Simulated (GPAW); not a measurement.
Two runs on GaN (F-43m).

```xyz
2
Lattice="0.0000 2.2535 2.2535 2.2535 0.0000 2.2535 2.2535 2.2535 0.0000" Properties=species:S:1:pos:R:3 pbc="T T T"
Ga    0.0000    0.0000    0.0000
N     3.3803    3.3803    3.3803
```

The cell and positions are those that the Materials Project relaxed with its own functionals (PBE, PBE+U or r2SCAN), kept fixed. This is not the form that GaN usually takes at ambient conditions.

The first (GPAW, G0W0 on PBE, PAW, 6×6×6 mesh, 120 bands, screening to 175 eV, Godby-Needs plasmon pole) moved the gap on the mesh from 1.80 eV to 3.26 eV.

**Question.** What gap does the second give (GPAW, G0W0 with rALDA vertex on PBE, PAW, 6×6×6 mesh, 55 bands, screening to 105 eV, Godby-Needs plasmon pole)?

3.18 eV, that is −0.08 eV from the first. 

These stock PAW sets were not made for GW; the filled d or f shell of Ga lies in the frozen core, which bears on start and correction.

In the G0W0 with rALDA vertex run levels were corrected at 1 k point alone, so a gap called «on the mesh» is the least over those, and an edge elsewhere would be missed.

Wall times in the study that this comes from, which may hold more runs than are used here (GPAW, PBE, GaN, 2 atoms, k-mesh 6×6×6, cutoff 600 eV), all on 4 MPI ranks of Intel Xeon Platinum 8488C (Sapphire Rapids), shared host:

| run | bands | screening cutoff | frequencies | wall time |
| --- | --- | --- | --- | --- |
| states at fixed density | 130 | – | – | 5.4 s |
| GW | 120 | 175 eV | plasmon pole | 2.7 min |
| GW | 55 | 105 eV | plasmon pole | 37 s |

Each time is that of one step. Some steps read the files of earlier runs, which need not all be listed here.

[Paths, hosts, dates, memory and timing lines, banners, echoed tables and standing remarks are left out of the program output.]

[Logs are printed without paths, hosts, clocks, repeated set-up lines and the standing remarks that a program may print on its own settings, such as how far it seeks lower states.]

[Runs of the session that timed out or met a known fault of the program may be left out.]

[Hosts, paths, dates, database ids (printed as entryN), source tags and the programs' standing remarks are cut or masked in the printed files.]
